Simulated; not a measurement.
## BiBrO (P4/nmm): H_i (antibonding, by Br), q = +1

Wanted: the geometry of H_i (antibonding, by Br) at charge +1 in BiBrO (P4/nmm), and the states that it brings. We take a cell of 48 host atoms with 1 H put in.

Method: plane-wave PAW DFT, PBEsol; relaxation and single points of a defect supercell at fixed charge in a uniform background.

## (1) The structure

The cell holds 49 atoms: 16 Bi, 16 Br, 16 O and 1 H. Its edges and angles: a = 11.045 Å, b = 11.045 Å, c = 8.339 Å, α = 90.0°, β = 90.0°, γ = 90.0°. It derives from BiBrO (space group P4/nmm). Nearest the centre at fractional (0.501, 0.375, 0.428): H49 at 0.00 Å, Br8 at 1.59 Å, Br29 at 2.40 Å, Bi27 at 2.69 Å, Br43 at 3.18 Å, Br31 at 3.18 Å, Br18 at 3.66 Å, Br6 at 3.66 Å. The cell carries charge +1.

Structure file:

```xyz
49
Lattice="7.8102 7.8102 0.0000 -7.8102 7.8102 0.0000 0.0000 0.0000 8.3390" Properties=species:S:1:pos:R:3 pbc="T T T"
Bi    0.0000    1.9525    7.0848
Bi    0.0000    5.8576    7.0848
Bi   -1.9525    3.9051    1.2542
Bi    1.9525    3.9051    1.2542
Br   -1.9525    3.9051    5.5381
Br    1.9525    3.9051    5.5381
Br    0.0000    1.9525    2.8009
Br    0.0000    5.8576    2.8009
O     0.0000    0.0000    0.0000
O     0.0000    3.9051    0.0000
O    -1.9525    1.9525    0.0000
O     1.9525    1.9525    0.0000
Bi   -3.9051    5.8576    7.0848
Bi   -3.9051    9.7627    7.0848
Bi   -5.8576    7.8102    1.2542
Bi   -1.9525    7.8102    1.2542
Br   -5.8576    7.8102    5.5381
Br   -1.9525    7.8102    5.5381
Br   -3.9051    5.8576    2.8009
Br   -3.9051    9.7627    2.8009
O    -3.9051    3.9051    0.0000
O    -3.9051    7.8102    0.0000
O    -5.8576    5.8576    0.0000
O    -1.9525    5.8576    0.0000
Bi    3.9051    5.8576    7.0848
Bi    3.9051    9.7627    7.0848
Bi    1.9525    7.8102    1.2542
Bi    5.8576    7.8102    1.2542
Br    1.9525    7.8102    5.5381
Br    5.8576    7.8102    5.5381
Br    3.9051    5.8576    2.8009
Br    3.9051    9.7627    2.8009
O     3.9051    3.9051    0.0000
O     3.9051    7.8102    0.0000
O     1.9525    5.8576    0.0000
O     5.8576    5.8576    0.0000
Bi    0.0000    9.7627    7.0848
Bi    0.0000   13.6678    7.0848
Bi   -1.9525   11.7152    1.2542
Bi    1.9525   11.7152    1.2542
Br   -1.9525   11.7152    5.5381
Br    1.9525   11.7152    5.5381
Br    0.0000    9.7627    2.8009
Br    0.0000   13.6678    2.8009
O     0.0000    7.8102    0.0000
O     0.0000   11.7152    0.0000
O    -1.9525    9.7627    0.0000
O     1.9525    9.7627    0.0000
H     0.9803    6.8379    3.5706
```

Known beforehand: the electronic dielectric constant, (7.26, 7.26, 5.05), and the static one, (52.25, 52.25, 8.43), from a response run on this crystal (DFPT, PBEsol) at that run's own cell.

The cell's shortest repeat is 8.3 Å.

## (2) Relaxation, PBEsol

Each atom starts 0.05 Å or so off its site in a random direction: a symmetric start keeps its symmetry, and would miss off-centre moves and Jahn–Teller distortions. Forces are taken at the zone centre alone. The cell holds 1 electron fewer than the neutral one, with a uniform background that keeps it neutral on the whole.

The input, qp1.relax_smeared/input.yaml:

```yaml
crystal:
  lattice:
    - [3.90507521, 3.90507521, 0.0]
    - [-3.90507521, 3.90507521, 0.0]
    - [0.0, 0.0, 8.33899773]
  atoms:
    - { symbol: Bi, position: [0.25, 0.25, 0.84960258] }
    - { symbol: Bi, position: [0.75, 0.75, 0.84960258] }
    - { symbol: Bi, position: [0.25, 0.75, 0.15039742] }
    - { symbol: Bi, position: [0.75, 0.25, 0.15039742] }
    - { symbol: Br, position: [0.25, 0.75, 0.66412126] }
    - { symbol: Br, position: [0.75, 0.25, 0.66412126] }
    - { symbol: Br, position: [0.25, 0.25, 0.33587874] }
    - { symbol: Br, position: [0.75, 0.75, 0.33587874] }
    - { symbol: O, position: [0.0, 0.0, 0.0] }
    - { symbol: O, position: [0.5, 0.5, 0.0] }
    - { symbol: O, position: [0.0, 0.5, 0.0] }
    - { symbol: O, position: [0.5, 0.0, 0.0] }
  supercell: [2, 2, 1]
  defects:
    - { interstitial: { symbol: H, position: [0.500517, 0.375, 0.428176] } }
total_charge: 1
basis:
  ecutwfc: 420
  xc_grid: 2
hamiltonian:
  xc: pbesol
kpoints:
  mp_grid: { grid: [1, 1, 1] }
scf:
  occupations: { method: fermi_dirac, width: 0.01 }
  max_iter: 100
output:
  forces: true
  charged_corrections: { epsilon: [7.26, 7.26, 5.05], static_epsilon: [52.25, 52.25, 8.43] }
relax:
  f_tol: 0.01
  max_steps: 80
  random_displacement: { amplitude: 0.05, seed: 7 }
checkpoint:
  write: "../qp1.relax_smeared.run"
  compress: false
  write_wavefunctions: true
  write_every: 100000
```

Run with:

```sh
$ dft run input.yaml --threads 4 --pin off --max-ram 7536MiB --backend cpu --events-out ev --progress --plain --runs-dir out
```

Numbers of over 12 decimals in the logs are rounded to 6 here.

The program printed:

```text
[... repeated set-up lines and file paths are left out, and long positions are rounded to six places ...]
Engine: dft, x86_64-unknown-linux-gnu
Pseudopotentials: kind: paw
Pseudopotential: Bi, paw, valence charge 15, recommended cutoff 420 eV (normal), Bi.paw
Pseudopotential: Br, paw, valence charge 7, recommended cutoff 420 eV (normal), Br.paw
Pseudopotential: O, paw, valence charge 6, recommended cutoff 420 eV (normal), O.paw
Pseudopotential: H, paw, valence charge 1, recommended cutoff 420 eV (normal), H.paw
Functional definition: PBEsol
  exchange = pbesol_x
  correlation = pbesol_c
Crystal: 49 atoms, lattice volume = 1017.332 Å³
Basis set: ecut = 420 eV, 19855 PW (Γ), exchange–correlation on 150×150×120 points (8 copies of the dense FFT grid, shifted against one another)
Bands: 273, of which v1, the nominal top of the filled ones, is band 224 counted from 1 (223 counted from 0)
Symmetry: 1 space group operations
k-points: 1
Non-local potential: Bi, projectors of the file, l = 0: 2, l = 1: 2, l = 2: 2, l = 3: 2
Non-local potential: Br, projectors of the file, l = 0: 2, l = 1: 2, l = 2: 2
Non-local potential: O, projectors of the file, l = 0: 2, l = 1: 2, l = 2: 1
Non-local potential: H, projectors of the file, l = 0: 2, l = 1: 1
PAW form: soft (Blöchl's): semilocal exchange-correlation on the pseudo side does not see the compensation charge
PAW frozen core: Bi, regenerated for the run's functional, and the local potential with it (the file was generated under x = pbe(κ = 0.804, μ = 0.219515), c = pbe(β = 0.066725))
PAW frozen core: Br, regenerated for the run's functional, and the local potential with it (the file was generated under x = pbe(κ = 0.804, μ = 0.219515), c = pbe(β = 0.066725))
PAW frozen core: O, regenerated for the run's functional, and the local potential with it (the file was generated under x = pbe(κ = 0.804, μ = 0.219515), c = pbe(β = 0.066725))
PAW one-centre angular grid: Bi, 590 points (default); XC on 64 Gauss nodes
PAW one-centre angular grid: Br, 110 points (default); XC on 64 Gauss nodes
PAW one-centre angular grid: O, 110 points (default); XC on 64 Gauss nodes
PAW one-centre angular grid: H, 110 points (default); XC on 64 Gauss nodes
Initial density: superposition of atomic densities (neutral atoms scaled as one to the charged cell's electrons: chi_scale 0, normalization atom), corrected by the library's trained network
Initial wavefunctions: pseudopotential atomic-orbital guess
Functional: x = pbesol(κ = 0.804, μ = 0.123457), c = pbesol(β = 0.046)
SCF iter   1: F=—  HF=-248666.018423 eV  |F-HF|=—  |Δ(HF+E_count)|=         —  Δρ=5.94e-3  dr2=1.44e0  ethr=1.77e-3  ⟨swp⟩=8.0  Hψ=1323  notcnv=0
preconditioner: auto → Resta (q_TF=auto, 2.380 Å⁻¹)  ε∞=3.2  [insulator: Δε(μ)=2.193 eV  Ē_g=16.458 eV  σ=0.010 eV  W_gap=1.00  n_scr=230 (ndim 8)  ℏωp=24.6 eV  f_vac=0.023  D(μ)=0.00/eV (n_scr^D=0)  ε∞_Penn≈3.2]
SCF iter   2: F=—  HF=-248665.687201 eV  |F-HF|=—  |Δ(HF+E_count)|=   3.31e-1  Δρ=2.39e-3  dr2=7.44e-2  ethr=3.20e-4  ⟨swp⟩=3.0  Hψ=415  notcnv=0  defer=40
SCF iter   3: F=—  HF=-248665.669086 eV  |F-HF|=—  |Δ(HF+E_count)|=   1.81e-2  Δρ=1.15e-3  dr2=2.09e-2  ethr=1.66e-5  ⟨swp⟩=3.0  Hψ=490  notcnv=0  defer=40
SCF iter   4: F=—  HF=-248665.665780 eV  |F-HF|=—  |Δ(HF+E_count)|=   3.31e-3  Δρ=7.35e-4  dr2=5.06e-3  ethr=4.66e-6  ⟨swp⟩=2.0  Hψ=375  notcnv=0  defer=40
SCF iter   5: F=—  HF=-248665.664779 eV  |F-HF|=—  |Δ(HF+E_count)|=   1.00e-3  Δρ=1.74e-4  dr2=2.89e-4  ethr=1.13e-6  ⟨swp⟩=2.0  Hψ=331  notcnv=0  defer=40
SCF iter   6: F=—  HF=-248665.664127 eV  |F-HF|=—  |Δ(HF+E_count)|=   6.52e-4  Δρ=1.31e-4  dr2=1.77e-4  ethr=6.46e-8  ⟨swp⟩=2.0  Hψ=417  notcnv=0  defer=40
SCF iter   7: F=-248665.664103 eV  HF=-248665.664101 eV  |F-HF|=1.61e-6  |Δ(HF+E_count)|=   2.56e-5  Δρ=1.60e-5  dr2=2.21e-6  ethr=5.58e-10  ⟨swp⟩=6.0  Hψ=1136  notcnv=0
SCF 1 converged in 7 iterations: F = -248665.664103 eV  dr2 = 2.21e-6
  greatest PAW one-centre occupation: 0.991 electrons in one spin orbital (limit 2), on the Bi atom at site 38 (counted from 0), in its partial waves of l = 2
relax step   1: F+E_penalty+E_count = -248665.66410273 eV  Δ(F+E_penalty+E_count) = +0.000e0 eV  max|allowed force component| = 1.573e0 eV/Å  Δτ_max = 0.0000 Å  (7 SCF iters, dr2 threshold 2.50e-6 eV, accepted)
[... the SCF cycles and remarks between the steps are left out from here to the last step ...]
relax step   2: F+E_penalty+E_count = -248666.35688150 eV  Δ(F+E_penalty+E_count) = -6.928e-1 eV  max|allowed force component| = 4.995e-1 eV/Å  Δτ_max = 0.1946 Å  (6 SCF iters, dr2 threshold 1.00e-4 eV, accepted)
relax step   3: F+E_penalty+E_count = -248666.53684593 eV  Δ(F+E_penalty+E_count) = -1.800e-1 eV  max|allowed force component| = 4.142e-1 eV/Å  Δτ_max = 0.1935 Å  (7 SCF iters, dr2 threshold 1.56e-5 eV, accepted)
relax step   4: F+E_penalty+E_count = -248666.60876055 eV  Δ(F+E_penalty+E_count) = -7.191e-2 eV  max|allowed force component| = 5.603e-1 eV/Å  Δτ_max = 0.1502 Å  (6 SCF iters, dr2 threshold 1.73e-5 eV, accepted)
relax step   5: F+E_penalty+E_count = -248666.64539256 eV  Δ(F+E_penalty+E_count) = -3.663e-2 eV  max|allowed force component| = 2.228e-1 eV/Å  Δτ_max = 0.1059 Å  (6 SCF iters, dr2 threshold 1.00e-4 eV, accepted)
relax step   6: F+E_penalty+E_count = -248666.66489519 eV  Δ(F+E_penalty+E_count) = -1.950e-2 eV  max|allowed force component| = 9.255e-2 eV/Å  Δτ_max = 0.1872 Å  (6 SCF iters, dr2 threshold 7.85e-6 eV, accepted)
relax step   7: F+E_penalty+E_count = -248666.67169021 eV  Δ(F+E_penalty+E_count) = -6.795e-3 eV  max|allowed force component| = 3.960e-2 eV/Å  Δτ_max = 0.0485 Å  (6 SCF iters, dr2 threshold 1.35e-6 eV, accepted)
relax step   8: F+E_penalty+E_count = -248666.67274300 eV  Δ(F+E_penalty+E_count) = -1.053e-3 eV  max|allowed force component| = 1.472e-2 eV/Å  Δτ_max = 0.0106 Å  (6 SCF iters, dr2 threshold 2.71e-7 eV, accepted)
SCF iter   1: F=—  HF=-248666.673553 eV  |F-HF|=—  |Δ(HF+E_count)|=         —  Δρ=7.88e-5  dr2=5.25e-5  ethr=1.32e-7  ⟨swp⟩=5.0  Hψ=659  notcnv=0  defer=41
SCF iter   2: F=—  HF=-248666.672816 eV  |F-HF|=—  |Δ(HF+E_count)|=   7.38e-4  Δρ=3.75e-5  dr2=8.95e-6  ethr=1.17e-8  ⟨swp⟩=2.0  Hψ=489  notcnv=0  defer=41
SCF iter   3: F=—  HF=-248666.672815 eV  |F-HF|=—  |Δ(HF+E_count)|=   1.01e-6  Δρ=1.85e-5  dr2=3.38e-6  ethr=2.00e-9  ⟨swp⟩=2.0  Hψ=410  notcnv=0  defer=41
SCF iter   4: F=—  HF=-248666.672814 eV  |F-HF|=—  |Δ(HF+E_count)|=   3.77e-7  Δρ=7.58e-6  dr2=6.21e-7  ethr=7.54e-10  ⟨swp⟩=3.0  Hψ=379  notcnv=0  defer=41
SCF iter   5: F=-248666.672814 eV  HF=-248666.672814 eV  |F-HF|=9.40e-9  |Δ(HF+E_count)|=   5.51e-8  Δρ=1.74e-6  dr2=3.96e-8  ethr=2.23e-11  ⟨swp⟩=4.0  Hψ=983  notcnv=0
SCF 9 converged in 5 iterations: F = -248666.672814 eV  dr2 = 3.96e-8
relax step   9: F+E_penalty+E_count = -248666.67281415 eV  Δ(F+E_penalty+E_count) = -7.114e-5 eV  max|allowed force component| = 3.457e-3 eV/Å  Δτ_max = 0.0034 Å  (5 SCF iters, accepted)
NSCF: frozen V_eff on 1 k-points
the band table was solved once a step of the walk had ended and its energy, with any forces and stress, was formed, with the checks that follow a solve (1007 applications of the Hamiltonian). They found nothing against the state; [...]
SCF converged after 5 iterations
Free energy (F): -248666.672814 eV
Harris-Foulkes:  -248666.672814 eV  (|F-HF|=9.40e-9)
Internal energy: -248666.672814 eV  (E = F + TS)
E sigma→0 (E₀):  -248666.672814 eV
Fermi energy:    8.219884 eV
--- Per-component energies (eV) ---
  E_band       = -1986.924233
  E_kinetic    = 9750.002844
  E_local      = -45966.608878  (includes V_loc(G=0)·N_el)
  E_nonlocal   = 10963.424373
  E_hartree    = 17055.098058
  E_xc         = -7770.803940
  E_vxc        = -5482.012727  (∫ρ·V_xc dr)
  E_paw        = -205833.873786  (= ΣΔE_a)
  E_vpaw       = -5361.967859  (= ΣTr[D̂ρ^β])
  E_aug_tail   = 0.030882  (compensation charges beyond the density's cutoff)
  E_ewald      = -26867.419333
  E_core_change = 3.476967  (= ΣΔE_core)
  E_smearing   = -0.000000  (= −TS)
  E_closure    = -0.000000  (closes the sum)
  E_deformation_potential = 14.006364  (in the stress; not in F)
  Σ components = -248666.672814   (vs F -248666.672814, Δ=0.00e0)
--- Forces (eV/Å), atoms counted from 1 ---
  atom   1  Bi    -0.00009145    -0.00082392    -0.00105413
  atom   2  Bi     0.00000699     0.00109358    -0.00130923
  [... 3 atoms left out ...]
  atom   6  Br     0.00035573    -0.00037159     0.00039024
  [... 1 atom left out ...]
  atom   8  Br    -0.00345753    -0.00304177    -0.00254452
  [... 9 atoms left out ...]
  atom  18  Br    -0.00027260     0.00075373     0.00031024
  [... 8 atoms left out ...]
  atom  27  Bi    -0.00055164     0.00027416     0.00156387
  [... 1 atom left out ...]
  atom  29  Br     0.00280332     0.00326107     0.00334506
  [... 1 atom left out ...]
  atom  31  Br     0.00009185    -0.00009128     0.00042196
  [... 11 atoms left out ...]
  atom  43  Br    -0.00017438     0.00005097     0.00011860
  [... 1 atom left out ...]
  atom  45  O     -0.00018800     0.00120205     0.00084783
  [... 3 atoms left out ...]
  atom  49  H      0.00049409    -0.00030565    -0.00128925
  max |Σ_I F_I| component: 1.40e-5 eV/Å
--- Charged-cell corrections in eV (Makov–Payne, q = +1.000 e, ε = [52.250, 52.250, 8.430]) ---
  F (periodic)     = -248666.672814  (uncorrected; the corrections below are reported, never added to it)
  E_corr1          = +0.060003  (monopole, q²α_M/2ε̄L, of the cell on which ε is isotropic)
  F Makov-Payne    = -248666.612812  (F + E_corr1; no measured alignment; for a localised charge, not one spread in a band: unchecked)
  no potential alignment in this run, which stands beside a crystal: run the host's input off dft write-host-input, and read the two finished runs by dft place-levels (neither reads a slab, a wire or a sheet, whose cell leaves a vacuum)
--- Band table (eV) ---
  k-point 0: bands = ["-15.0413", "-15.0184", "-15.0121", "-15.0014", [... 265 left out ...] "13.3570", "13.5862", "13.7592", "13.9899"]
--- Relaxed structure (9 steps of the walk, 9 accepted, 0 SCFs on fresh bases) ---
  F+E_penalty+E_count = -248666.67281415 eV   max|allowed force component| = 3.457e-3 eV/Å
  atoms:
    - { symbol: Bi, position: [0.125930, 0.122938, 0.848372] }
    - { symbol: Bi, position: [0.370810, 0.374306, 0.855159] }
    [... 3 atoms left out ...]
    - { symbol: Br, position: [0.373117, 0.122420, 0.660465] }
    [... 1 atom left out ...]
    - { symbol: Br, position: [0.382336, 0.374303, 0.366804] }
    [... 9 atoms left out ...]
    - { symbol: Br, position: [0.373104, 0.626189, 0.660463] }
    [... 8 atoms left out ...]
    - { symbol: Bi, position: [0.628821, 0.374315, 0.141172] }
    [... 1 atom left out ...]
    - { symbol: Br, position: [0.617358, 0.374307, 0.629518] }
    [... 1 atom left out ...]
    - { symbol: Br, position: [0.626553, 0.122422, 0.335877] }
    [... 11 atoms left out ...]
    - { symbol: Br, position: [0.626561, 0.626200, 0.335889] }
    [... 1 atom left out ...]
    - { symbol: O, position: [0.499826, 0.498754, -0.001851] }
    [... 3 atoms left out ...]
    - { symbol: H, position: [0.499836, 0.374346, 0.498268] }
```

The job ended after 28 s (4 threads of Intel Xeon Platinum 8559C (Emerald Rapids), shared host; peak memory 1.3 GiB).

Step by step:

| step | energy less that of the first step (eV) | largest force component (eV/Å) |
| --- | --- | --- |
| 1 | 0.0000 | 1.5725 |
| 2 | -0.6928 | 0.4995 |
| 3 | -0.8727 | 0.4142 |
| 4 | -0.9447 | 0.5603 |
| 5 | -0.9813 | 0.2228 |
| 6 | -1.0008 | 0.0926 |
| 7 | -1.0076 | 0.0396 |
| 8 | -1.0086 | 0.0147 |
| 9 | -1.0087 | 0.0035 |

The atoms that moved most (Å, from the sites as typed, ahead of the random displacement, the mean shift of all atoms taken out):

| atom | dx | dy | dz | length |
| --- | --- | --- | --- | --- |
| H49 | -0.004 | -0.004 | 0.587 | 0.587 |
| Br29 | -0.058 | -0.058 | -0.286 | 0.297 |
| Br8 | 0.059 | 0.059 | 0.261 | 0.274 |
| Bi27 | 0.031 | 0.031 | -0.074 | 0.086 |
| Bi26 | 0.047 | 0.047 | -0.015 | 0.068 |
| Bi3 | -0.047 | -0.047 | -0.010 | 0.067 |
| Bi2 | -0.031 | -0.031 | 0.049 | 0.066 |
| O48 | 0.003 | -0.006 | -0.050 | 0.051 |

The largest force component ends at 0.0035 eV/Å, within the tolerance of 0.01 eV/Å. The energy fell by 1.01 eV, counted from the randomly displaced start.

Neighbours of H49 at the end:

| atom | distance (Å) |
| --- | --- |
| Br29 | 1.698 |
| Br8 | 1.699 |
| Bi2 | 3.300 |
| Bi27 | 3.301 |
| Br18 | 3.395 |
| Br43 | 3.396 |
| Br6 | 3.396 |
| Br31 | 3.396 |

Among the atoms that came to bonding distance: Br29–H49 1.70 Å (from 2.40).

[end of part 1 of 2]

[Logs are printed without paths, hosts, clocks, repeated set-up lines and the standing remarks that a program may print on its own settings, such as how far it seeks lower states.]

[Hosts, paths, dates, database ids (printed as entryN), source tags and the programs' standing remarks are cut or masked in the printed files.]

[A defect's name tells the site on which it was built; relaxed atoms can leave that site.]

[For some hosts the program warned that the k-mesh of the response run may be too coarse for force constants and the static dielectric constant; such warnings are not shown here.]
